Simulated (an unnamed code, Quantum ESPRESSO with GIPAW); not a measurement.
# CaC2: relaxing the structure ahead of an NMR calculation

Shieldings are sensitive to bond lengths. How much do they change when the atoms of CaC2 are relaxed?

Main program and level: unnamed code; DFT, PBE, plane-wave PAW, default files, scalar-relativistic, relaxation.

Most raw output is cut from this account.

### Step 1. The structure

It takes space group I4/mmm (No. 139, tetragonal). Conventional cell: a = 3.869 Å, b = 3.869 Å, c = 6.404 Å, α = 90.00°, β = 90.00°, γ = 90.00°. Ca has 10 C at 2.58 to 2.81 Å nearest. Nearest to C lie 1 C at 1.25 Å and 5 Ca at 2.58 to 2.81 Å. Farther neighbours are not listed.

The unnamed code does the relaxation; the shieldings come from Quantum ESPRESSO with GIPAW.

### Step 2. A first single point

A self-consistent run at fixed geometry supplies the density and the potential.

input.yaml

```yaml
crystal:
  lattice:
    - [-1.9342985994, 1.9342985994, 3.2021112425]
    - [1.9342985994, -1.9342985994, 3.2021112425]
    - [1.9342985994, 1.9342985994, -3.2021112425]
  atoms:
    - { symbol: Ca, position: [0.0, 0.0, 0.0] }
    - { symbol: C, position: [0.40210728, 0.40210728, 0.0] }
    - { symbol: C, position: [0.59789272, 0.59789272, 0.0] }
kpoints:
  mp_grid: { grid: [9, 9, 9] }
scf:
  occupations: { method: fermi_dirac, width: 0.02 }
hamiltonian:
  xc: pbe
output:
  forces: true
  stress: true
  efg: { quadrupole_moments_barn: { Ca: -0.0408 } }
```

Command:

```bash
dft run input.yaml --threads 2 --pin off --max-ram 4096MiB --backend cpu --events-out ev --progress --plain --runs-dir out
```

It took 1.4 s on 2 threads of Arm Neoverse V2, shared host; peak memory 0.35 GiB.

| Property | Result |
| --- | --- |
| free energy | -2318.7056 eV |
| Fermi energy | 5.607 eV |
| gap by band count | 1.379 eV |
| electrons | 18 |
| symmetry operations | 16 |
| pressure | 0.9728 GPa |

The largest force, 0.51 eV/Å, shows that the atoms would still move at this level, mesh and basis.

### Step 3. Relaxation

The atoms that the input leaves free are moved downhill until their forces fall under the threshold; the cell stays fixed.

input.yaml, the sections that differ from step 2:

```yaml
scf:
  occupations: { method: fixed }
relax:
  f_tol: 0.015
  max_steps: 80
output:
  forces: true
# crystal, kpoints, hamiltonian: as in step 2
```

The job ended after 2.7 s (2 threads; peak memory 0.33 GiB).

Step by step:

```
step  energy less that of the first step (eV)  largest force component (eV/Å)
   1                                   0.0000                          0.5041
   2                                  -0.0016                          0.0781
   3                                  -0.0016                          0.0012
   4                                  -0.0016                          0.0007
```

Forces are held to the 16 operations that the run works with; a distortion that breaks them can't arise in this run.

The relaxation ends 0.5 meV an atom lower, with a largest force component of 6.7e-4 eV/Å.

### Step 4. Shieldings on the relaxed structure

The current that a uniform magnetic field induces gives the shielding at each nucleus.

pw.x and gipaw.x (a patched development version of Quantum ESPRESSO), PBE, 55 Ry, mesh 9×9×9.

nmr.in

```
&inputgipaw
  job = 'nmr'
  prefix = 'x'
  tmp_dir = './tmp/'
  restart_mode = 'from_scratch'
  verbosity = 'low'
  q_gipaw = 0.01
  spline_ps = .true.
  conv_threshold = 1.0d-14
  use_nmr_macroscopic_shape = .true.
  pawproj(1) = .true.
  pawproj(2) = .true.
/
```

Command:

```bash
mpirun -np 2 gipaw.x -in nmr.in > nmr.out
```

Before and after, with the shape term (4.6 ppm in this log) taken off:

```
site  atom no.  mean bond before (Å)  after (Å)  σ_iso before (ppm)  after (ppm)
  Ca         1                 2.760      2.760              1028.9       1028.5
   C         2                 1.254      1.260               -57.0        -59.6
```

### Step 5. What came out

| Item | Value |
| --- | --- |
| σ_iso of Ca | 1029 ppm |
| σ_iso of C | -59.6 ppm |

What this shows: The largest change of shielding is -2.5 ppm, on C. The largest move of an atom is 0.003 Å in the cell's frame. This build of gipaw.x prints that it is not audited and that its numbers are no references by themselves. The session's other runs are not shown; 1 of its 17 runs failed.

[Logs are printed without paths, hosts, clocks, repeated set-up lines and the standing remarks that a program may print on its own settings, such as how far it seeks lower states.]

[Hosts, paths, dates, database ids (printed as entryN), source tags and the programs' standing remarks are cut or masked in the printed files.]

[This study's Quantum ESPRESSO runs used a patched development version (8.0dev).]
